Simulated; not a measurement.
## The substitutional impurity Na_Ca in CaO (Fm-3m) at charge 0

One charge state (0) of a substitutional impurity in CaO (Fm-3m), run in a cell of 54 host atoms with 1 Ca taken out and 1 Na put in.

Method: plane-wave PAW DFT, r2SCAN; relaxation and single points of a defect supercell.

## (1) Set-up

The cell holds 54 atoms: 26 Ca, 27 O and 1 Na. Cell: a = 10.173 Å, b = 10.173 Å, c = 10.173 Å, α = 60.0°, β = 60.0°, γ = 60.0°. It derives from CaO (space group Fm-3m). Nearest the centre at fractional (0.667, 0.667, 0.333): Na51 at 0.00 Å, O28 at 2.40 Å, O44 at 2.40 Å, O32 at 2.40 Å, O34 at 2.40 Å, O46 at 2.40 Å, O50 at 2.40 Å, Ca21 at 3.39 Å.

The host's dielectric constants go in as inputs: 3.85 for the electrons alone, 16.67 with the ions, computed on the host (DFPT, PBEsol, on the r2SCAN cell), and a cell off the functional's own equilibrium shifts the ionic part.

The cell's shortest repeat is 10.2 Å.

Spin is on, and the cell's moment is fixed at 1 μB.

## (2) Relaxation, r2SCAN

Each atom starts 0.05 Å or so off its site in a random direction: a symmetric start keeps its symmetry, and would miss off-centre moves and Jahn–Teller distortions. Forces are taken at one point at (¼, ¼, ¼). The electron count is odd, so at least one spin is unpaired; this run locks the moment at 1 μB.

The input, q0_M1.relax/input.yaml:

```yaml
crystal:
  lattice:
    - [0.0, 7.19307716, 7.19307716]
    - [7.19307716, 0.0, 7.19307716]
    - [7.19307716, 7.19307716, 0.0]
  atoms:
    - { symbol: Ca, position: [0.0, 0.0, 0.0] }
    - { symbol: O, position: [0.16666667, 0.16666667, 0.16666667] }
    - { symbol: Ca, position: [0.0, 0.0, 0.33333333] }
    - { symbol: O, position: [0.16666667, 0.16666667, 0.5] }
    - { symbol: Ca, position: [0.0, 0.0, 0.66666667] }
    - { symbol: O, position: [0.16666667, 0.16666667, 0.83333333] }
    - { symbol: Ca, position: [0.0, 0.33333333, 0.0] }
    - { symbol: O, position: [0.16666667, 0.5, 0.16666667] }
    - { symbol: Ca, position: [0.0, 0.33333333, 0.33333333] }
    - { symbol: O, position: [0.16666667, 0.5, 0.5] }
    - { symbol: Ca, position: [0.0, 0.33333333, 0.66666667] }
    - { symbol: O, position: [0.16666667, 0.5, 0.83333333] }
    - { symbol: Ca, position: [0.0, 0.66666667, 0.0] }
    - { symbol: O, position: [0.16666667, 0.83333333, 0.16666667] }
    - { symbol: Ca, position: [0.0, 0.66666667, 0.33333333] }
    - { symbol: O, position: [0.16666667, 0.83333333, 0.5] }
    - { symbol: Ca, position: [0.0, 0.66666667, 0.66666667] }
    - { symbol: O, position: [0.16666667, 0.83333333, 0.83333333] }
    - { symbol: Ca, position: [0.33333333, 0.0, 0.0] }
    - { symbol: O, position: [0.5, 0.16666667, 0.16666667] }
    - { symbol: Ca, position: [0.33333333, 0.0, 0.33333333] }
    - { symbol: O, position: [0.5, 0.16666667, 0.5] }
    - { symbol: Ca, position: [0.33333333, 0.0, 0.66666667] }
    - { symbol: O, position: [0.5, 0.16666667, 0.83333333] }
    - { symbol: Ca, position: [0.33333333, 0.33333333, 0.0] }
    - { symbol: O, position: [0.5, 0.5, 0.16666667] }
    - { symbol: Ca, position: [0.33333333, 0.33333333, 0.33333333] }
    - { symbol: O, position: [0.5, 0.5, 0.5] }
    - { symbol: Ca, position: [0.33333333, 0.33333333, 0.66666667] }
    - { symbol: O, position: [0.5, 0.5, 0.83333333] }
    - { symbol: Ca, position: [0.33333333, 0.66666667, 0.0] }
    - { symbol: O, position: [0.5, 0.83333333, 0.16666667] }
    - { symbol: Ca, position: [0.33333333, 0.66666667, 0.33333333] }
    - { symbol: O, position: [0.5, 0.83333333, 0.5] }
    - { symbol: Ca, position: [0.33333333, 0.66666667, 0.66666667] }
    - { symbol: O, position: [0.5, 0.83333333, 0.83333333] }
    - { symbol: Ca, position: [0.66666667, 0.0, 0.0] }
    - { symbol: O, position: [0.83333333, 0.16666667, 0.16666667] }
    - { symbol: Ca, position: [0.66666667, 0.0, 0.33333333] }
    - { symbol: O, position: [0.83333333, 0.16666667, 0.5] }
    - { symbol: Ca, position: [0.66666667, 0.0, 0.66666667] }
    - { symbol: O, position: [0.83333333, 0.16666667, 0.83333333] }
    - { symbol: Ca, position: [0.66666667, 0.33333333, 0.0] }
    - { symbol: O, position: [0.83333333, 0.5, 0.16666667] }
    - { symbol: Ca, position: [0.66666667, 0.33333333, 0.33333333] }
    - { symbol: O, position: [0.83333333, 0.5, 0.5] }
    - { symbol: Ca, position: [0.66666667, 0.33333333, 0.66666667] }
    - { symbol: O, position: [0.83333333, 0.5, 0.83333333] }
    - { symbol: Ca, position: [0.66666667, 0.66666667, 0.0] }
    - { symbol: O, position: [0.83333333, 0.83333333, 0.16666667] }
    - { symbol: Na, position: [0.66666667, 0.66666667, 0.33333333] }
    - { symbol: O, position: [0.83333333, 0.83333333, 0.5] }
    - { symbol: Ca, position: [0.66666667, 0.66666667, 0.66666667] }
    - { symbol: O, position: [0.83333333, 0.83333333, 0.83333333] }
  host:
    repeats: [3, 3, 3]
    atoms:
      - { symbol: Ca, position: [0.0, 0.0, 0.0] }
      - { symbol: O, position: [0.5, 0.5, 0.5] }
basis:
  ecutwfc: 500
  xc_grid: 2
hamiltonian:
  xc: r2scan
  pseudopotentials: { kind: paw, paw: { folder: soft_1 } }
kpoints:
  mp_grid: { grid: [1, 1, 1], shift: [0.25, 0.25, 0.25] }
magnetization:
  spin_polarized: true
  initial_magnetization: 1
  spin_locking: { lock_magnetization: hard }
scf:
  occupations: { method: fixed }
  max_iter: 80
output:
  forces: true
  charged_corrections:
    epsilon: 3.85
    static_epsilon: 16.67
    defect_position: [0.666667, 0.666667, 0.333333]
relax:
  f_tol: 0.02
  max_steps: 80
  random_displacement: { amplitude: 0.05, seed: 2959 }
checkpoint:
  write: "../q0_M1.relax.run"
  compress: false
  write_wavefunctions: true
  write_every: 100000
```

Launch:

```sh
> dft run input.yaml --threads 8 --pin off --max-ram 15073MiB --backend cpu --events-out ev --progress --plain --runs-dir out
```

Numbers of over 12 decimals in the logs are rounded to 6 here.

The log of the run:

```text
[... repeated set-up lines and file paths are left out, and long positions are rounded to six places ...]
Warning: This run holds its total moment fixed (magnetization.spin_locking.lock_magnetization: hard) and mixes its density by anderson or broyden (scf.mixing.algorithm, typed or taken by auto). [...]
Engine: dft, aarch64-unknown-linux-gnu
Pseudopotentials: kind: paw
Pseudopotential: Ca, paw, valence charge 10, recommended cutoff 500 eV (meta_gga), soft_1/Ca.paw
Pseudopotential: O, paw, valence charge 6, recommended cutoff 500 eV (meta_gga), soft_1/O.paw
Pseudopotential: Na, paw, valence charge 9, recommended cutoff 500 eV (meta_gga), soft_1/Na.paw
Functional definition: r2SCAN
  parameter k0 = 0.174
  parameter k1 = 0.065
  parameter a1 = 4.9479
  exchange = r2scan_x(k0 = k0, k1 = k1, a1 = a1)
  correlation = r2scan_c
Crystal: 54 atoms, lattice volume = 744.345 Å³
Basis set: ecut = 500 eV, 18883 PW (Γ), exchange–correlation on 150×150×150 points (8 copies of the dense FFT grid, shifted against one another)
Bands: 270, of which v1, the nominal top of the filled ones, is band 216 counted from 1 (215 counted from 0)
Symmetry: 1 space group operations
k-points: 1
Non-local potential: Ca, projectors of the file, l = 0: 3, l = 1: 2, l = 2: 2
Non-local potential: O, projectors of the file, l = 0: 2, l = 1: 2, l = 2: 1
Non-local potential: Na, projectors of the file, l = 0: 3, l = 1: 2, l = 2: 1
PAW form: soft (Blöchl's): semilocal exchange-correlation on the pseudo side does not see the compensation charge
PAW frozen core: Ca, regenerated for the run's functional (the file was generated under x = pbe(κ = 0.804, μ = 0.219515), c = pbe(β = 0.066725))
PAW frozen core: O, regenerated for the run's functional (the file was generated under x = pbe(κ = 0.804, μ = 0.219515), c = pbe(β = 0.066725))
PAW frozen core: Na, regenerated for the run's functional (the file was generated under x = pbe(κ = 0.804, μ = 0.219515), c = pbe(β = 0.066725))
PAW one-centre angular grid: Ca, 302 points (default); XC on 160 Gauss nodes
PAW one-centre angular grid: O, 302 points (default); XC on 160 Gauss nodes
PAW one-centre angular grid: Na, 302 points (default); XC on 317 of its mesh's 2451 points in the sphere
Initial density: superposition of atomic densities (chi_scale 0.1, normalization cell, long waves kept (reshape's long-wave potential 0.08 eV rms))
Starting moments: Σ|m| = 1 μB on 54 of 54 sites
Initial wavefunctions: pseudopotential atomic-orbital guess
Functional: x = r2scan, c = r2scan; τ floored in thin density (d = 2e-4 eV/Å³)
SCF iter   1: F=—  HF=-64306.138515 eV  |F-HF|=—  |Δ(HF+E_count)|=         —  Δρ=4.62e-2 (↑4.29e-2 ↓4.62e-2)  dr2=5.13e1  dr2_τ=3.11e-1  dr2_m=1.85e-1  M=1.000 μB ∫|m|=1.059 μB  β_m=1.20  ethr=3.10e-3  ⟨swp⟩=5.0  Hψ=1658  notcnv=0  defer=108
preconditioner: auto → Resta (q_TF=auto, 2.491 Å⁻¹)  ε∞=3.1  [insulator: Δε(μ)=0.047 eV  Ē_g=18.402 eV  n_scr=180 (ndim 8)  ℏωp=26.4 eV  f_vac=0.000  ε∞_Penn≈3.1]
spin=Collinear: Resta preconditioning applied to the charge; magnetization (m = ρ↑ − ρ↓) channel mixes plain (no charge-response kernel on spin).
SCF iter   2: F=—  HF=-64300.505513 eV  |F-HF|=—  |Δ(HF+E_count)|=    5.63e0  Δρ=1.93e-2 (↑1.93e-2 ↓1.93e-2)  dr2=1.11e1  dr2_τ=2.16e-1  dr2_m=2.00e-2  M=1.000 μB ∫|m|=1.161 μB  β_m=1.20  ethr=3.10e-3  ⟨swp⟩=8.0  Hψ=2155  notcnv=0  defer=105  κ⁻¹=1.0e0(r=1)
SCF iter   3: F=—  HF=-64300.254614 eV  |F-HF|=—  |Δ(HF+E_count)|=   2.51e-1  Δρ=1.30e-2 (↑1.19e-2 ↓1.30e-2)  dr2=4.92e0  dr2_τ=5.33e-2  dr2_m=3.66e-2  M=1.000 μB ∫|m|=1.209 μB  β_m=1.20  ethr=2.58e-3  ⟨swp⟩=3.0  Hψ=962  notcnv=0  defer=101  κ⁻¹=4.1e-2(r=2)
SCF iter   4: F=—  HF=-64301.291307 eV  |F-HF|=—  |Δ(HF+E_count)|=    1.04e0  Δρ=1.41e-2 (↑6.28e-3 ↓1.41e-2)  dr2=2.38e0  dr2_τ=5.85e-2  dr2_m=3.04e-1  M=1.000 μB ∫|m|=1.311 μB  β_m=1.20  ethr=1.14e-3  ⟨swp⟩=2.5  Hψ=827  notcnv=0  defer=103  κ⁻¹=3.7e-2(r=3)
SCF iter   5: F=—  HF=-64301.470506 eV  |F-HF|=—  |Δ(HF+E_count)|=   1.79e-1  Δρ=8.93e-3 (↑4.81e-3 ↓8.93e-3)  dr2=1.24e0  dr2_τ=1.92e-2  dr2_m=8.34e-2  M=1.000 μB ∫|m|=1.287 μB  β_m=1.20  ethr=5.53e-4  ⟨swp⟩=3.0  Hψ=750  notcnv=0  defer=103  κ⁻¹=5.9e-3(r=4)
SCF iter   6: F=—  HF=-64301.592086 eV  |F-HF|=—  |Δ(HF+E_count)|=   1.22e-1  Δρ=6.44e-3 (↑2.71e-3 ↓6.44e-3)  dr2=4.79e-1  dr2_τ=1.00e-2  dr2_m=6.49e-2  M=1.000 μB ∫|m|=1.256 μB  β_m=1.20  ethr=2.88e-4  ⟨swp⟩=4.0  Hψ=617  notcnv=0  defer=104  κ⁻¹=2.0e-3(r=5)
SCF iter   7: F=—  HF=-64301.595861 eV  |F-HF|=—  |Δ(HF+E_count)|=   3.77e-3  Δρ=3.28e-3 (↑2.05e-3 ↓3.28e-3)  dr2=1.55e-1  dr2_τ=2.83e-3  dr2_m=1.12e-2  M=1.000 μB ∫|m|=1.243 μB  β_m=1.20  ethr=1.11e-4  ⟨swp⟩=2.0  Hψ=638  notcnv=0  defer=105  κ⁻¹=1.4e-3(r=6)
SCF iter   8: F=—  HF=-64301.604192 eV  |F-HF|=—  |Δ(HF+E_count)|=   8.33e-3  Δρ=1.29e-3 (↑1.29e-3 ↓1.28e-3)  dr2=2.74e-2  dr2_τ=6.65e-4  dr2_m=9.26e-4  M=1.000 μB ∫|m|=1.242 μB  β_m=1.20  ethr=3.59e-5  ⟨swp⟩=4.0  Hψ=618  notcnv=0  defer=105  κ⁻¹=5.3e-4(r=7)
SCF iter   9: F=—  HF=-64301.612050 eV  |F-HF|=—  |Δ(HF+E_count)|=   7.86e-3  Δρ=9.05e-4 (↑6.33e-4 ↓9.05e-4)  dr2=9.55e-3  dr2_τ=1.96e-4  dr2_m=5.85e-4  M=1.000 μB ∫|m|=1.241 μB  β_m=1.20  ethr=6.36e-6  ⟨swp⟩=3.0  Hψ=628  notcnv=0  defer=105  κ⁻¹=1.4e-4(r=8)
SCF iter  10: F=—  HF=-64301.615380 eV  |F-HF|=—  |Δ(HF+E_count)|=   3.33e-3  Δρ=7.72e-4 (↑4.23e-4 ↓7.72e-4)  dr2=5.15e-3  dr2_τ=9.70e-5  dr2_m=5.23e-4  M=1.000 μB ∫|m|=1.241 μB  β_m=1.20  ethr=2.22e-6  ⟨swp⟩=2.0  Hψ=725  notcnv=0  defer=105  κ⁻¹=3.7e-4(r=8)
SCF iter  11: F=—  HF=-64301.616091 eV  |F-HF|=—  |Δ(HF+E_count)|=   7.11e-4  Δρ=5.25e-4 (↑3.80e-4 ↓5.25e-4)  dr2=2.56e-3  dr2_τ=3.13e-5  dr2_m=8.23e-5  M=1.000 μB ∫|m|=1.241 μB  β_m=1.20  ethr=1.19e-6  ⟨swp⟩=2.0  Hψ=543  notcnv=0  defer=105  κ⁻¹=3.5e-5(r=8)
SCF iter  12: F=—  HF=-64301.616940 eV  |F-HF|=—  |Δ(HF+E_count)|=   8.49e-4  Δρ=3.15e-4 (↑1.88e-4 ↓3.15e-4)  dr2=9.54e-4  dr2_τ=1.62e-5  dr2_m=8.56e-5  M=1.000 μB ∫|m|=1.239 μB  β_m=1.20  ethr=5.94e-7  ⟨swp⟩=2.0  Hψ=635  notcnv=0  defer=105  κ⁻¹=5.3e-5(r=8)
SCF iter  13: F=—  HF=-64301.617155 eV  |F-HF|=—  |Δ(HF+E_count)|=   2.15e-4  Δρ=1.27e-4 (↑8.04e-5 ↓1.27e-4)  dr2=1.61e-4  dr2_τ=2.06e-6  dr2_m=1.06e-5  M=1.000 μB ∫|m|=1.238 μB  β_m=1.20  ethr=2.21e-7  ⟨swp⟩=2.0  Hψ=620  notcnv=0  defer=105  κ⁻¹=5.1e-5(r=8)
SCF iter  14: F=—  HF=-64301.617214 eV  |F-HF|=—  |Δ(HF+E_count)|=   5.90e-5  Δρ=8.29e-5 (↑4.58e-5 ↓8.29e-5)  dr2=7.28e-5  dr2_τ=9.80e-7  dr2_m=7.06e-6  M=1.000 μB ∫|m|=1.238 μB  β_m=1.20  ethr=3.73e-8  ⟨swp⟩=2.0  Hψ=628  notcnv=0  defer=105  κ⁻¹=5.3e-5(r=8)
[...]
SCF iter   7: F=—  HF=-64302.403204 eV  |F-HF|=—  |Δ(HF+E_count)|=   1.43e-6  Δρ=2.50e-5 (↑1.40e-5 ↓2.50e-5)  dr2=4.37e-6  dr2_τ=3.74e-8  dr2_m=2.49e-7  M=1.000 μB ∫|m|=1.257 μB  β_m=1.20  ethr=1.62e-9  ⟨swp⟩=2.0  Hψ=621  notcnv=0  defer=99  κ⁻¹=1.3e-4(r=6)
SCF iter   8: F=—  HF=-64302.403205 eV  |F-HF|=—  |Δ(HF+E_count)|=   1.46e-6  Δρ=2.41e-5 (↑1.27e-5 ↓2.41e-5)  dr2=3.77e-6  dr2_τ=2.04e-8  dr2_m=2.42e-7  M=1.000 μB ∫|m|=1.257 μB  β_m=1.20  ethr=1.01e-9  ⟨swp⟩=2.0  Hψ=628  notcnv=0  defer=99  κ⁻¹=8.9e-6(r=7)
SCF iter   9: F=—  HF=-64302.403206 eV  |F-HF|=—  |Δ(HF+E_count)|=   6.73e-7  Δρ=2.35e-5 (↑1.26e-5 ↓2.35e-5)  dr2=3.59e-6  dr2_τ=1.80e-8  dr2_m=2.18e-7  M=1.000 μB ∫|m|=1.257 μB  β_m=1.20  ethr=8.74e-10  ⟨swp⟩=2.0  Hψ=613  notcnv=0  defer=99  κ⁻¹=2.2e-6(r=8)
SCF iter  10: F=—  HF=-64302.403208 eV  |F-HF|=—  |Δ(HF+E_count)|=   2.65e-6  Δρ=2.16e-5 (↑1.18e-5 ↓2.16e-5)  dr2=3.09e-6  dr2_τ=1.61e-8  dr2_m=1.80e-7  M=1.000 μB ∫|m|=1.258 μB  β_m=1.20  ethr=8.34e-10  ⟨swp⟩=2.0  Hψ=734  notcnv=0  defer=99  κ⁻¹=2.3e-5(r=8)
SCF iter  11: F=—  HF=-64302.403213 eV  |F-HF|=—  |Δ(HF+E_count)|=   4.77e-6  Δρ=1.74e-5 (↑1.00e-5 ↓1.74e-5)  dr2=2.11e-6  dr2_τ=1.57e-8  dr2_m=1.20e-7  M=1.000 μB ∫|m|=1.258 μB  β_m=1.20  ethr=7.17e-10  ⟨swp⟩=3.0  Hψ=936  notcnv=0  defer=99  κ⁻¹=4.6e-5(r=8)
SCF iter  12: F=—  HF=-64302.403215 eV  |F-HF|=—  |Δ(HF+E_count)|=   2.29e-6  Δρ=1.40e-5 (↑8.44e-6 ↓1.40e-5)  dr2=1.44e-6  dr2_τ=1.13e-8  dr2_m=6.42e-8  M=1.000 μB ∫|m|=1.258 μB  β_m=1.20  ethr=4.89e-10  ⟨swp⟩=3.0  Hψ=912  notcnv=0  defer=99  κ⁻¹=2.2e-4(r=8)
SCF iter  13: F=—  HF=-64302.403217 eV  |F-HF|=—  |Δ(HF+E_count)|=   2.02e-6  Δρ=9.15e-6 (↑6.16e-6 ↓9.15e-6)  dr2=6.67e-7  dr2_τ=4.24e-9  dr2_m=2.09e-8  M=1.000 μB ∫|m|=1.258 μB  β_m=1.20  ethr=3.34e-10  ⟨swp⟩=3.0  Hψ=1015  notcnv=0  defer=99  κ⁻¹=4.9e-4(r=8)
SCF iter  14: F=—  HF=-64302.403218 eV  |F-HF|=—  |Δ(HF+E_count)|=   6.15e-7  Δρ=4.77e-6 (↑3.43e-6 ↓4.77e-6)  dr2=2.08e-7  dr2_τ=1.58e-9  dr2_m=6.40e-9  M=1.000 μB ∫|m|=1.258 μB  β_m=1.20  ethr=1.55e-10  ⟨swp⟩=3.0  Hψ=932  notcnv=0  defer=99  κ⁻¹=2.5e-3(r=8)
SCF iter  15: F=—  HF=-64302.403218 eV  |F-HF|=—  |Δ(HF+E_count)|=   2.17e-7  Δρ=2.48e-6 (↑8.88e-7 ↓2.48e-6)  dr2=4.33e-8  dr2_τ=4.96e-10  dr2_m=7.66e-9  M=1.000 μB ∫|m|=1.258 μB  β_m=1.20  ethr=2.32e-11  ⟨swp⟩=4.5  Hψ=1598  notcnv=0  κ⁻¹=1.4e-2(r=8)
SCF iter  16: F=-64302.403218 eV  HF=-64302.403218 eV  |F-HF|=2.47e-9  |Δ(HF+E_count)|=   5.93e-9  Δρ=8.03e-7 (↑7.69e-7 ↓8.03e-7)  dr2=1.20e-8  dr2_τ=1.67e-10  dr2_m=1.65e-10  M=1.000 μB ∫|m|=1.258 μB  ethr=1.00e-11  ⟨swp⟩=3.0  Hψ=1166  notcnv=0
SCF 4 converged in 16 iterations: F = -64302.403218 eV  dr2 = 1.20e-8
relax step   4: F+E_penalty+E_count = -64302.40321821 eV  Δ(F+E_penalty+E_count) = -2.103e-3 eV  max|allowed force component| = 1.888e-2 eV/Å  Δτ_max = 0.0062 Å  (16 SCF iters, accepted)
NSCF: frozen V_eff on 1 k-points
the band table was solved once a step of the walk had ended and its energy, with any forces and stress, was formed, with the checks that follow a solve (2447 applications of the Hamiltonian). They found nothing against the state; [...]
iter 1 solved again at ethr=2.77e-12 eV; its pass at ethr=3.10e-3 eV (dr2=1.19e-8 eV) is discarded
SCF iter   1: F=—  HF=-64302.403218 eV  |F-HF|=—  |Δ(HF+E_count)|=         —  Δρ=8.03e-7 (↑7.69e-7 ↓8.03e-7)  dr2=1.20e-8  dr2_τ=1.68e-10  dr2_m=1.66e-10  M=1.000 μB ∫|m|=1.258 μB  β_m=1.20  ethr=2.77e-12  ⟨swp⟩=3.0  Hψ=1949  notcnv=0
SCF iter   2: F=-64302.403218 eV  HF=-64302.403218 eV  |F-HF|=1.97e-9  |Δ(HF+E_count)|=   2.14e-9  Δρ=5.98e-7 (↑5.55e-7 ↓5.98e-7)  dr2=6.57e-9  dr2_τ=8.88e-11  dr2_m=4.90e-11  M=1.000 μB ∫|m|=1.258 μB  ethr=2.77e-12  ⟨swp⟩=2.0  Hψ=919  notcnv=0
SCF 5 converged in 2 iterations: F = -64302.403218 eV  dr2 = 6.57e-9
NSCF: frozen V_eff on 1 k-points
the band table was solved once a step of the walk had ended and its energy, with any forces and stress, was formed, with the checks that follow a solve (1720 applications of the Hamiltonian). They found nothing against the state; [...]
SCF converged after 2 iterations
Stability not checked: this state was not tested for a lower state beside it, because the mixer in use, unlike msr1, does not test its closes by its own steps (another_mixer; see scf.mixing.algorithm and scf.lower_state_search)
Magnetization: 1.0000 μB (216.0000 up, 215.0000 down)
Absolute magnetization: 1.2592 μB (∫|ρ↑−ρ↓|, with the PAW one-centre terms)
Spin contamination: 0.0018 ħ² per cell (⟨S²⟩ above its minimum at these occupations)
Per-site moments (μB) at R_I (Å): [(-0.00147245, 0.954923), (0.030396, 0.986950), (-0.00113458, 0.986950), [... 51 left out ...]
Free energy (F): -64302.403218 eV
Harris-Foulkes:  -64302.403218 eV  (|F-HF|=1.97e-9)
Internal energy: -64302.403218 eV  (E = F + TS)
E sigma→0 (E₀):  -64302.403218 eV
Fermi energy:    7.166759 (↑ 7.128173, ↓ 7.166759) eV
--- Per-component energies (eV) ---
  E_band       = -3182.981164
  E_kinetic    = 11375.689838
  E_local      = -24788.030784  (includes V_loc(G=0)·N_el)
  E_nonlocal   = 4006.388316
  E_hartree    = 8227.130505
  E_xc         = -5309.564119
  E_vxc        = -7565.021618  (∫ρ·V_xc dr)
  E_paw        = -27392.503030  (= ΣΔE_a)
  E_vpaw       = -3133.171978  (= ΣTr[D̂ρ^β])
  E_aug_tail   = 0.007296  (compensation charges beyond the density's cutoff)
  E_vtau       = 466.896792  (kinetic-family band-sum trace: ∫τ·v_τ [+ j·A + Jᵃ·Aᵃ] dr)
  E_ewald      = -30414.895259
  E_core_change = -6.625982  (= ΣΔE_core)
  E_smearing   = -0.000000  (= −TS)
  E_closure    = -0.000000  (closes the sum)
  Σ components = -64302.403218   (vs F -64302.403218, Δ=0.00e0)
--- Forces (eV/Å), atoms counted from 1 ---
  atom   1  Ca    -0.00343698    -0.00031004     0.00801921
  atom   2  O      0.00201615    -0.00478351     0.01124569
  [... 25 atoms left out ...]
  atom  28  O      0.00875537    -0.01612099    -0.00220027
  [... 3 atoms left out ...]
  atom  32  O      0.00136389    -0.00474652     0.00054673
  atom  33  Ca     0.01046676     0.00972143     0.00161185
  atom  34  O      0.00208155    -0.00504086     0.00584822
  atom  35  Ca     0.00033277    -0.00065527    -0.01467884
  [... 8 atoms left out ...]
  atom  44  O      0.00397462    -0.00222936     0.00522470
  atom  45  Ca    -0.00176116     0.01688379    -0.00524830
  atom  46  O     -0.00708623    -0.01834967    -0.00348529
  [... 3 atoms left out ...]
  atom  50  O      0.00319563    -0.00334681     0.00146965
  atom  51  Na    -0.00284270     0.00570294     0.00139916
  [... 3 atoms left out ...]
  max |Σ_I F_I| component: 3.69e-2 eV/Å
--- Band table (eV) ---
  k-point 0 ↑: bands = ["-44.0312", "-31.8073", "-31.7807", "-31.7553", [... 262 left out ...] "15.6734", "15.7028", "15.7030", "15.7100"]
  k-point 0 ↓: bands = ["-44.0316", "-31.8092", "-31.7825", "-31.7571", [... 262 left out ...] "15.6814", "15.7099", "15.7102", "15.7124"]
--- Relaxed structure (4 steps of the walk, 4 accepted, 0 SCFs on fresh bases) ---
  F+E_penalty+E_count = -64302.40321821 eV   max|allowed force component| = 1.888e-2 eV/Å
  atoms:
    - { symbol: Ca, position: [0.000722, -0.000154, -0.000311] }
    - { symbol: O, position: [0.167243, 0.166340, 0.166698] }
    [... 25 atoms left out ...]
    - { symbol: O, position: [0.495140, 0.493627, 0.505425] }
    [... 3 atoms left out ...]
    - { symbol: O, position: [0.495232, 0.838412, 0.160879] }
    - { symbol: Ca, position: [0.337055, 0.666615, 0.332602] }
    - { symbol: O, position: [0.495113, 0.838640, 0.505553] }
    - { symbol: Ca, position: [0.337320, 0.666520, 0.663094] }
    [... 8 atoms left out ...]
    - { symbol: O, position: [0.839512, 0.493979, 0.160656] }
    - { symbol: Ca, position: [0.667304, 0.336349, 0.332702] }
    - { symbol: O, position: [0.839612, 0.494285, 0.505555] }
    [... 3 atoms left out ...]
    - { symbol: O, position: [0.839903, 0.838834, 0.160781] }
    - { symbol: Na, position: [0.667024, 0.666634, 0.332983] }
    [... 3 atoms left out ...]
```

It took 3.7 min on 8 threads of Arm Neoverse N1, shared host; peak memory 3.3 GiB; 29 min of CPU time.

Relaxation path:

```tsv
step	energy less that of the first step (eV)	largest force component (eV/Å)
1	0.0000	0.8707
2	-0.2008	0.7532
3	-0.7839	0.0587
4	-0.7860	0.0189
```

The atoms that moved most (Å, from the sites as typed, ahead of the random displacement, the mean shift of all atoms taken out):

```tsv
atom	dx	dy	dz	length
O50	0.001	0.002	0.084	0.084
O28	-0.003	0.001	-0.084	0.084
O44	-0.083	-0.002	-0.002	0.083
O46	0.003	0.082	0.001	0.082
O34	0.082	0.002	0.000	0.082
O32	-0.001	-0.079	-0.001	0.079
Ca35	-0.023	0.000	0.025	0.034
Ca9	0.024	-0.023	-0.001	0.033
```

The largest force component ends at 0.0189 eV/Å, within the tolerance of 0.02 eV/Å. The energy fell by 0.79 eV, counted from the randomly displaced start.

Neighbours of Na51 at the end:

```tsv
atom	distance (Å)
O32	2.474
O34	2.479
O28	2.481
O44	2.481
O50	2.482
O46	2.483
Ca35	3.356
Ca37	3.358
Ca33	3.359
Ca21	3.359
Ca45	3.360
Ca13	3.360
Ca9	3.360
Ca53	3.361
Ca15	3.361
Ca39	3.361
```

(Part 1 of 2 ends here.)

[Logs are printed without paths, hosts, clocks, repeated set-up lines and the standing remarks that a program may print on its own settings, such as how far it seeks lower states.]

[Hosts, paths, dates, database ids (printed as entryN), source tags and the programs' standing remarks are cut or masked in the printed files.]

[A defect's name tells the site on which it was built; relaxed atoms can leave that site.]

[For some hosts the program warned that the k-mesh of the response run may be too coarse for force constants and the static dielectric constant; such warnings are not shown here.]
